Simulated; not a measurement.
**Charge state 0 of V_C (site 1) in SiC (P6_3mc)**

How does the lattice of SiC (P6_3mc) respond to V_C (site 1) at charge 0, and which states lie at the filling edge? The model is a cell of 108 host atoms with 1 C taken out.

Program: an electronic-structure code. Level of theory: plane-wave PAW DFT, r2SCAN; relaxation and single points of a defect supercell. Results are calculated unless marked as measured.

### 1. Set-up

The cell holds 107 atoms: 54 Si and 53 C. Its edges and angles: a = 9.513 Å, b = 9.513 Å, c = 15.561 Å, α = 90.0°, β = 90.0°, γ = 120.0°. It derives from SiC (space group P6_3mc). Nearest the centre at fractional (0.556, 0.444, 0.542): Si88 at 1.94 Å, Si53 at 1.94 Å, Si100 at 1.94 Å, Si51 at 1.94 Å, C47 at 3.17 Å, C94 at 3.17 Å, C106 at 3.17 Å, C11 at 3.17 Å.

Screening for the image-charge correction: ε∞ = (7.09, 7.09, 7.35), ε0 = (10.43, 10.43, 10.95), computed on the host (DFPT, PBEsol, on the r2SCAN cell), and a cell off the functional's own equilibrium shifts the ionic part.

The relaxed host is scaled by +3.0 % along all axes; the dielectric constants are those of the unstrained host.

The cell's shortest repeat is 9.5 Å.

### 2. Relaxation, r2SCAN

Each atom starts 0.05 Å or so off its site in a random direction: a symmetric start keeps its symmetry, and would miss off-centre moves and Jahn–Teller distortions. Forces are taken at one point at (¼, ¼, ¼).

q0.relax/input.yaml

```yaml
crystal:
  lattice:
    - [9.51307478, 0.0, 0.0]
    - [-4.75653739, 8.23856442, 0.0]
    - [0.0, 0.0, 15.56110033]
  atoms:
    - { symbol: Si, position: [0.11111111, 0.22222222, 0.8329854] }
    - { symbol: Si, position: [0.22222222, 0.11111111, 0.3329854] }
    - { symbol: Si, position: [0.22222222, 0.11111111, 0.66650102] }
[... 1 atom line left out ...]
    - { symbol: Si, position: [0.0, 0.0, 0.49972248] }
[... 3 atom lines left out ...]
    - { symbol: C, position: [0.11111111, 0.22222222, 0.70799668] }
[... 1 atom line left out ...]
    - { symbol: C, position: [0.22222222, 0.11111111, 0.54152848] }
[... 2 atom lines left out ...]
    - { symbol: Si, position: [0.22222222, 0.44444444, 0.3329854] }
    - { symbol: Si, position: [0.22222222, 0.44444444, 0.66650102] }
[... 1 atom line left out ...]
    - { symbol: Si, position: [0.0, 0.33333333, 0.49972248] }
[... 5 atom lines left out ...]
    - { symbol: C, position: [0.22222222, 0.44444444, 0.54152848] }
[... 5 atom lines left out ...]
    - { symbol: Si, position: [0.0, 0.66666667, 0.49972248] }
[... 2 atom lines left out ...]
    - { symbol: C, position: [0.0, 0.66666667, 0.37436694] }
[... 4 atom lines left out ...]
    - { symbol: Si, position: [0.44444444, 0.22222222, 0.8329854] }
    - { symbol: Si, position: [0.55555556, 0.11111111, 0.3329854] }
    - { symbol: Si, position: [0.55555556, 0.11111111, 0.66650102] }
[... 1 atom line left out ...]
    - { symbol: Si, position: [0.33333333, 0.0, 0.49972248] }
[... 2 atom lines left out ...]
    - { symbol: C, position: [0.33333333, 0.0, 0.37436694] }
    - { symbol: C, position: [0.44444444, 0.22222222, 0.70799668] }
[... 1 atom line left out ...]
    - { symbol: C, position: [0.55555556, 0.11111111, 0.54152848] }
[... 1 atom line left out ...]
    - { symbol: Si, position: [0.44444444, 0.55555556, 0.8329854] }
    - { symbol: Si, position: [0.55555556, 0.44444444, 0.3329854] }
    - { symbol: Si, position: [0.55555556, 0.44444444, 0.66650102] }
[... 1 atom line left out ...]
    - { symbol: Si, position: [0.33333333, 0.33333333, 0.49972248] }
[... 2 atom lines left out ...]
    - { symbol: C, position: [0.33333333, 0.33333333, 0.37436694] }
    - { symbol: C, position: [0.44444444, 0.55555556, 0.70799668] }
    - { symbol: C, position: [0.55555556, 0.44444444, 0.20799668] }
[... 2 atom lines left out ...]
    - { symbol: Si, position: [0.55555556, 0.77777778, 0.3329854] }
    - { symbol: Si, position: [0.55555556, 0.77777778, 0.66650102] }
[... 1 atom line left out ...]
    - { symbol: Si, position: [0.33333333, 0.66666667, 0.49972248] }
[... 2 atom lines left out ...]
    - { symbol: C, position: [0.33333333, 0.66666667, 0.37436694] }
[... 2 atom lines left out ...]
    - { symbol: C, position: [0.55555556, 0.77777778, 0.54152848] }
[... 5 atom lines left out ...]
    - { symbol: Si, position: [0.66666667, 0.0, 0.49972248] }
[... 3 atom lines left out ...]
    - { symbol: C, position: [0.77777778, 0.22222222, 0.70799668] }
[... 3 atom lines left out ...]
    - { symbol: Si, position: [0.77777778, 0.55555556, 0.8329854] }
    - { symbol: Si, position: [0.88888889, 0.44444444, 0.3329854] }
    - { symbol: Si, position: [0.88888889, 0.44444444, 0.66650102] }
[... 1 atom line left out ...]
    - { symbol: Si, position: [0.66666667, 0.33333333, 0.49972248] }
[... 2 atom lines left out ...]
    - { symbol: C, position: [0.66666667, 0.33333333, 0.37436694] }
    - { symbol: C, position: [0.77777778, 0.55555556, 0.70799668] }
[... 1 atom line left out ...]
    - { symbol: C, position: [0.88888889, 0.44444444, 0.54152848] }
[... 2 atom lines left out ...]
    - { symbol: Si, position: [0.88888889, 0.77777778, 0.3329854] }
    - { symbol: Si, position: [0.88888889, 0.77777778, 0.66650102] }
[... 1 atom line left out ...]
    - { symbol: Si, position: [0.66666667, 0.66666667, 0.49972248] }
[... 2 atom lines left out ...]
    - { symbol: C, position: [0.66666667, 0.66666667, 0.37436694] }
    - { symbol: C, position: [0.77777778, 0.88888889, 0.70799668] }
[... 1 atom line left out ...]
    - { symbol: C, position: [0.88888889, 0.77777778, 0.54152848] }
    - { symbol: C, position: [0.77777778, 0.88888889, 0.04152848] }
  host:
    repeats: [3, 3, 1]
    atoms:
      - { symbol: Si, position: [0.33333333, 0.66666667, 0.8329854] }
      - { symbol: Si, position: [0.66666667, 0.33333333, 0.3329854] }
      # ... 10 more atoms of the perfect host
basis:
  ecutwfc: 500
  xc_grid: 2
hamiltonian:
  xc: r2scan
  pseudopotentials: { kind: paw, paw: { folder: soft_1 } }
kpoints:
  mp_grid: { grid: [1, 1, 1], shift: [0.25, 0.25, 0.25] }
scf:
  occupations: { method: fixed }
  max_iter: 80
output:
  forces: true
  charged_corrections:
    epsilon: [7.09, 7.09, 7.35]
    static_epsilon: [10.43, 10.43, 10.95]
    defect_position: [0.555556, 0.444444, 0.541528]
relax:
  f_tol: 0.02
  max_steps: 80
  random_displacement: { amplitude: 0.05, seed: 2038 }
checkpoint:
  write: "../q0.relax.run"
  compress: false
  write_wavefunctions: true
  write_every: 100000
```

Command:

```sh
$ dft run input.yaml --threads 4 --pin off --max-ram 15073MiB --backend cpu --events-out ev --progress --plain --runs-dir out
```

Numbers of over 12 decimals in the logs are rounded to 6 here.

Output:

```text
[... repeated set-up lines and file paths are left out, and long positions are rounded to six places ...]
Engine: dft, aarch64-unknown-linux-gnu
Pseudopotentials: kind: paw
Pseudopotential: Si, paw, valence charge 4, recommended cutoff 500 eV (meta_gga), soft_1/Si.paw
Pseudopotential: C, paw, valence charge 4, recommended cutoff 500 eV (meta_gga), soft_1/C.paw
Functional definition: r2SCAN
  parameter k0 = 0.174
  parameter k1 = 0.065
  parameter a1 = 4.9479
  exchange = r2scan_x(k0 = k0, k1 = k1, a1 = a1)
  correlation = r2scan_c
Crystal: 107 atoms, lattice volume = 1219.587 Å³
Basis set: ecut = 500 eV, 30975 PW (Γ), exchange–correlation on 144×144×240 points (8 copies of the dense FFT grid, shifted against one another)
Bands: 321, of which v1, the nominal top of the filled ones, is band 214 counted from 1 (213 counted from 0)
Symmetry: 1 space group operations
k-points: 1
Non-local potential: Si, projectors of the file, l = 0: 2, l = 1: 2, l = 2: 1
Non-local potential: C, projectors of the file, l = 0: 2, l = 1: 2, l = 2: 1
PAW form: soft (Blöchl's): semilocal exchange-correlation on the pseudo side does not see the compensation charge
PAW frozen core: Si, regenerated for the run's functional (the file was generated under x = pbe(κ = 0.804, μ = 0.219515), c = pbe(β = 0.066725))
PAW frozen core: C, regenerated for the run's functional (the file was generated under x = pbe(κ = 0.804, μ = 0.219515), c = pbe(β = 0.066725))
PAW one-centre angular grid: Si, 302 points (default); XC on 160 Gauss nodes
PAW one-centre angular grid: C, 302 points (default); XC on 219 of its mesh's 2255 points in the sphere
Initial density: superposition of atomic densities (chi_scale 0.1, normalization cell, long waves kept (reshape's long-wave potential 0.14 eV rms))
Initial wavefunctions: pseudopotential atomic-orbital guess
Functional: x = r2scan, c = r2scan; τ floored in thin density (d = 2e-4 eV/Å³)
SCF iter   1: F=—  HF=-47918.880311 eV  |F-HF|=—  |Δ(HF+E_count)|=         —  Δρ=1.15e-1  dr2=2.11e2  dr2_τ=2.20e1  ethr=3.10e-3  ⟨swp⟩=5.0  Hψ=1095  notcnv=0  defer=105
preconditioner: auto → Resta (q_TF=auto, 2.291 Å⁻¹)  ε∞=4.0  [insulator: Δε(μ)=0.312 eV  Ē_g=12.750 eV  n_scr=250 (ndim 8)  ℏωp=22.0 eV  f_vac=0.000  ε∞_Penn≈4.0]
SCF iter   2: F=—  HF=-47867.840546 eV  |F-HF|=—  |Δ(HF+E_count)|=    5.10e1  Δρ=4.29e-2  dr2=2.02e1  dr2_τ=2.52e0  ethr=3.10e-3  ⟨swp⟩=4.0  Hψ=712  notcnv=0  defer=105
SCF iter   3: F=—  HF=-47869.860755 eV  |F-HF|=—  |Δ(HF+E_count)|=    2.02e0  Δρ=1.79e-2  dr2=2.63e0  dr2_τ=7.77e-2  ethr=3.10e-3  ⟨swp⟩=3.0  Hψ=533  notcnv=0  defer=105
SCF iter   4: F=—  HF=-47870.360771 eV  |F-HF|=—  |Δ(HF+E_count)|=   5.00e-1  Δρ=2.34e-3  dr2=1.46e-1  dr2_τ=4.95e-3  ethr=6.15e-4  ⟨swp⟩=3.0  Hψ=437  notcnv=0  defer=105
SCF iter   5: F=—  HF=-47870.353814 eV  |F-HF|=—  |Δ(HF+E_count)|=   6.96e-3  Δρ=1.25e-3  dr2=4.03e-2  dr2_τ=1.01e-3  ethr=3.41e-5  ⟨swp⟩=3.0  Hψ=326  notcnv=0  defer=105
SCF iter   6: F=—  HF=-47870.352028 eV  |F-HF|=—  |Δ(HF+E_count)|=   1.79e-3  Δρ=4.13e-4  dr2=3.25e-3  dr2_τ=8.93e-5  ethr=9.42e-6  ⟨swp⟩=3.0  Hψ=329  notcnv=0  defer=105
SCF iter   7: F=—  HF=-47870.352504 eV  |F-HF|=—  |Δ(HF+E_count)|=   4.77e-4  Δρ=1.45e-4  dr2=3.82e-4  dr2_τ=1.30e-5  ethr=7.58e-7  ⟨swp⟩=2.0  Hψ=448  notcnv=0  defer=105
SCF iter   8: F=—  HF=-47870.352550 eV  |F-HF|=—  |Δ(HF+E_count)|=   4.53e-5  Δρ=4.15e-5  dr2=2.75e-5  dr2_τ=1.11e-6  ethr=8.91e-8  ⟨swp⟩=2.0  Hψ=410  notcnv=0  defer=105
SCF iter   9: F=-47870.352551 eV  HF=-47870.352553 eV  |F-HF|=2.84e-6  |Δ(HF+E_count)|=   3.76e-6  Δρ=1.51e-5  dr2=5.12e-6  dr2_τ=1.44e-7  ethr=2.34e-9  ⟨swp⟩=5.0  Hψ=944  notcnv=0
SCF 1 converged in 9 iterations: F = -47870.352551 eV  dr2 = 5.12e-6
  greatest PAW one-centre occupation: 0.658 electrons in one spin orbital (limit 2), on the C atom at site 105 (counted from 0), in its partial waves of l = 0
relax step   1: F+E_penalty+E_count = -47870.35255058 eV  Δ(F+E_penalty+E_count) = +0.000e0 eV  max|allowed force component| = 1.709e0 eV/Å  Δτ_max = 0.0000 Å  (9 SCF iters, dr2 threshold 1.00e-5 eV, accepted)
[... the SCF cycles and remarks between the steps are left out from here to the last step ...]
relax step   2: F+E_penalty+E_count = -47872.42795196 eV  Δ(F+E_penalty+E_count) = -2.075e0 eV  max|allowed force component| = 9.093e-1 eV/Å  Δτ_max = 0.1420 Å  (6 SCF iters, dr2 threshold 1.00e-4 eV, accepted)
relax step   3: F+E_penalty+E_count = -47873.21294181 eV  Δ(F+E_penalty+E_count) = -7.850e-1 eV  max|allowed force component| = 4.112e-1 eV/Å  Δτ_max = 0.0787 Å  (6 SCF iters, dr2 threshold 5.17e-5 eV, accepted)
relax step   4: F+E_penalty+E_count = -47873.28675997 eV  Δ(F+E_penalty+E_count) = -7.382e-2 eV  max|allowed force component| = 4.457e-1 eV/Å  Δτ_max = 0.0567 Å  (5 SCF iters, dr2 threshold 3.46e-5 eV, accepted)
relax step   5: F+E_penalty+E_count = -47873.30404405 eV  Δ(F+E_penalty+E_count) = -1.728e-2 eV  max|allowed force component| = 7.681e-1 eV/Å  Δτ_max = 0.1902 Å  (6 SCF iters, dr2 threshold 4.06e-5 eV, accepted)
relax step   6: F+E_penalty+E_count = -47873.41222384 eV  Δ(F+E_penalty+E_count) = -1.082e-1 eV  max|allowed force component| = 4.895e-1 eV/Å  Δτ_max = 0.0979 Å  (5 SCF iters, dr2 threshold 1.00e-4 eV, accepted)
relax step   7: F+E_penalty+E_count = -47873.39669589 eV  Δ(F+E_penalty+E_count) = +1.553e-2 eV  max|allowed force component| = 7.032e-1 eV/Å  Δτ_max = 0.2000 Å  (6 SCF iters, dr2 threshold 9.73e-5 eV, rejected (line search))
relax step   8: F+E_penalty+E_count = -47873.50854830 eV  Δ(F+E_penalty+E_count) = -9.632e-2 eV  max|allowed force component| = 1.431e-1 eV/Å  Δτ_max = 0.0927 Å  (7 SCF iters, accepted)
relax step   9: F+E_penalty+E_count = -47873.51460254 eV  Δ(F+E_penalty+E_count) = -6.054e-3 eV  max|allowed force component| = 9.960e-2 eV/Å  Δτ_max = 0.0391 Å  (5 SCF iters, dr2 threshold 1.75e-6 eV, accepted)
relax step  10: F+E_penalty+E_count = -47873.51644394 eV  Δ(F+E_penalty+E_count) = -1.841e-3 eV  max|allowed force component| = 2.505e-2 eV/Å  Δτ_max = 0.0114 Å  (4 SCF iters, dr2 threshold 8.48e-7 eV, accepted)
SCF iter   1: F=—  HF=-47873.516230 eV  |F-HF|=—  |Δ(HF+E_count)|=         —  Δρ=9.65e-5  dr2=1.12e-4  dr2_τ=7.79e-5  ethr=2.43e-7  ⟨swp⟩=5.0  Hψ=614  notcnv=0  defer=105
SCF iter   2: F=—  HF=-47873.516246 eV  |F-HF|=—  |Δ(HF+E_count)|=   1.58e-5  Δρ=5.46e-5  dr2=3.04e-5  dr2_τ=2.66e-7  ethr=2.62e-8  ⟨swp⟩=2.0  Hψ=490  notcnv=0  defer=100
SCF iter   3: F=—  HF=-47873.516606 eV  |F-HF|=—  |Δ(HF+E_count)|=   3.60e-4  Δρ=1.04e-5  dr2=1.24e-6  dr2_τ=1.15e-7  ethr=7.11e-9  ⟨swp⟩=2.0  Hψ=384  notcnv=0  defer=100
SCF iter   4: F=-47873.516606 eV  HF=-47873.516606 eV  |F-HF|=1.32e-8  |Δ(HF+E_count)|=   2.79e-7  Δρ=2.56e-6  dr2=7.55e-8  dr2_τ=4.93e-9  ethr=2.34e-11  ⟨swp⟩=3.0  Hψ=1173  notcnv=0
SCF 11 converged in 4 iterations: F = -47873.516606 eV  dr2 = 7.55e-8
relax step  11: F+E_penalty+E_count = -47873.51660606 eV  Δ(F+E_penalty+E_count) = -1.621e-4 eV  max|allowed force component| = 8.641e-3 eV/Å  Δτ_max = 0.0032 Å  (4 SCF iters, accepted)
NSCF: frozen V_eff on 1 k-points
the band table was solved once a step of the walk had ended and its energy, with any forces and stress, was formed, with the checks that follow a solve (1668 applications of the Hamiltonian). They found nothing against the state; [...]
iter 1 solved again at ethr=1.77e-11 eV; its pass at ethr=3.10e-3 eV (dr2=7.57e-8 eV) is discarded
SCF iter   1: F=—  HF=-47873.516606 eV  |F-HF|=—  |Δ(HF+E_count)|=         —  Δρ=2.56e-6  dr2=7.57e-8  dr2_τ=4.95e-9  ethr=1.77e-11  ⟨swp⟩=1.0  Hψ=894  notcnv=0
SCF iter   2: F=-47873.516606 eV  HF=-47873.516606 eV  |F-HF|=1.38e-8  |Δ(HF+E_count)|=   1.86e-8  Δρ=1.50e-6  dr2=2.22e-8  dr2_τ=5.72e-10  ethr=1.77e-11  ⟨swp⟩=4.0  Hψ=749  notcnv=0
SCF 12 converged in 2 iterations: F = -47873.516606 eV  dr2 = 2.22e-8
NSCF: frozen V_eff on 1 k-points
the band table was solved once a step of the walk had ended and its energy, with any forces and stress, was formed, with the checks that follow a solve (1029 applications of the Hamiltonian). They found nothing against the state; [...]
SCF converged after 2 iterations
Free energy (F): -47873.516606 eV
Harris-Foulkes:  -47873.516606 eV  (|F-HF|=1.38e-8)
Internal energy: -47873.516606 eV  (E = F + TS)
E sigma→0 (E₀):  -47873.516606 eV
Fermi energy:    9.269323 eV
--- Per-component energies (eV) ---
  E_band       = 969.650829
  E_kinetic    = 6861.343912
  E_local      = -5499.053057  (includes V_loc(G=0)·N_el)
  E_nonlocal   = 2312.549485
  E_hartree    = 1826.973423
  E_xc         = -5339.738336
  E_vxc        = -6172.816478  (∫ρ·V_xc dr)
  E_paw        = -33351.932109  (= ΣΔE_a)
  E_vpaw       = -474.920203  (= ΣTr[D̂ρ^β])
  E_aug_tail   = 0.000810  (compensation charges beyond the density's cutoff)
  E_vtau       = 288.599507  (kinetic-family band-sum trace: ∫τ·v_τ [+ j·A + Jᵃ·Aᵃ] dr)
  E_ewald      = -14678.220330
  E_core_change = -5.440403  (= ΣΔE_core)
  E_smearing   = -0.000000  (= −TS)
  E_closure    = 0.000000  (closes the sum)
  Σ components = -47873.516606   (vs F -47873.516606, Δ=0.00e0)
--- Forces (eV/Å), atoms counted from 1 ---
  atom   1  Si    -0.00053039    -0.00146543    -0.00212814
  atom   2  Si     0.00030898    -0.00323972     0.00039228
  [... 8 atoms left out ...]
  atom  11  C     -0.00080881    -0.00033619     0.00160847
  [... 11 atoms left out ...]
  atom  23  C     -0.00135306    -0.00055145     0.00120988
  [... 23 atoms left out ...]
  atom  47  C      0.00042409    -0.00376446     0.00026105
  [... 3 atoms left out ...]
  atom  51  Si     0.00614477    -0.00097768     0.00501558
  [... 1 atom left out ...]
  atom  53  Si    -0.00433894    -0.00224076    -0.00012603
  [... 16 atoms left out ...]
  atom  70  C     -0.00141304    -0.00106004     0.00034504
  [... 17 atoms left out ...]
  atom  88  Si    -0.00123252     0.00867073    -0.00391806
  [... 5 atoms left out ...]
  atom  94  C      0.00229798    -0.00017159     0.00012152
  [... 5 atoms left out ...]
  atom 100  Si     0.00580071    -0.00095827    -0.00256999
  [... 5 atoms left out ...]
  atom 106  C      0.00059617     0.00217550     0.00002342
  [... 1 atom left out ...]
  max |Σ_I F_I| component: 7.23e-2 eV/Å
--- Band table (eV) ---
  k-point 0: bands = ["-6.9044", "-6.6620", "-6.4698", "-6.4122", [... 313 left out ...] "16.2302", "16.2833", "16.3150", "16.3509"]
--- Relaxed structure (11 steps of the walk, 10 accepted, 0 SCFs on fresh bases) ---
  F+E_penalty+E_count = -47873.51660606 eV   max|allowed force component| = 8.641e-3 eV/Å
  atoms:
    - { symbol: Si, position: [0.108794, 0.220168, 0.833051] }
    - { symbol: Si, position: [0.226799, 0.114908, 0.334962] }
    [... 8 atoms left out ...]
    - { symbol: C, position: [0.217353, 0.106050, 0.543487] }
    [... 11 atoms left out ...]
    - { symbol: C, position: [0.219072, 0.445761, 0.543432] }
    [... 23 atoms left out ...]
    - { symbol: C, position: [0.557398, 0.120337, 0.541137] }
    [... 3 atoms left out ...]
    - { symbol: Si, position: [0.526379, 0.427919, 0.664101] }
    [... 1 atom left out ...]
    - { symbol: Si, position: [0.330740, 0.331198, 0.514457] }
    [... 16 atoms left out ...]
    - { symbol: C, position: [0.557754, 0.772208, 0.541061] }
    [... 17 atoms left out ...]
    - { symbol: Si, position: [0.682001, 0.350178, 0.494360] }
    [... 5 atoms left out ...]
    - { symbol: C, position: [0.895441, 0.448465, 0.540716] }
    [... 5 atoms left out ...]
    - { symbol: Si, position: [0.682635, 0.666639, 0.493714] }
    [... 5 atoms left out ...]
    - { symbol: C, position: [0.896288, 0.782127, 0.540135] }
    [... 1 atom left out ...]
```

Run time: 4.3 min. Hardware: 4 threads of Arm Neoverse V2, shared host; peak memory 3.1 GiB; 16 min of CPU time.

Step by step:

```tsv
step	energy less that of the first step (eV)	largest force component (eV/Å)
1	0.0000	1.7086
2	-2.0754	0.9093
3	-2.8604	0.4112
4	-2.9342	0.4457
5	-2.9515	0.7681
6	-3.0597	0.4895
7	-3.0441	0.7032
8	-3.1560	0.1431
9	-3.1621	0.0996
10	-3.1639	0.0251
11	-3.1641	0.0086
```

Relaxation step 7 was tried and not accepted.

The atoms that moved most (Å, from the sites as typed, ahead of the random displacement, the mean shift of all atoms taken out):

```tsv
atom	dx	dy	dz	length
Si51	-0.200	-0.135	-0.035	0.243
Si53	-0.015	-0.016	0.232	0.233
Si100	0.151	0.001	-0.091	0.176
Si88	0.065	0.140	-0.081	0.174
C92	-0.086	-0.055	-0.084	0.133
C56	0.054	0.039	0.095	0.116
C45	-0.036	-0.072	0.037	0.089
C47	-0.027	0.077	-0.003	0.082
```

The largest force component ends at 0.0086 eV/Å, within the tolerance of 0.02 eV/Å. The energy fell by 3.16 eV, counted from the randomly displaced start.

Neighbours of the ideal centre at the end:

```tsv
atom	distance (Å)
Si53	1.899
Si51	1.923
Si88	1.967
Si100	1.982
C92	3.042
C56	3.067
C47	3.092
C70	3.108
```

(Continued in part 2 of 2.)

[Logs are printed without paths, hosts, clocks, repeated set-up lines and the standing remarks that a program may print on its own settings, such as how far it seeks lower states.]

[Hosts, paths, dates, database ids (printed as entryN), source tags and the programs' standing remarks are cut or masked in the printed files.]

[A defect's name tells the site on which it was built; relaxed atoms can leave that site.]

[For some hosts the program warned that the k-mesh of the response run may be too coarse for force constants and the static dielectric constant; such warnings are not shown here.]
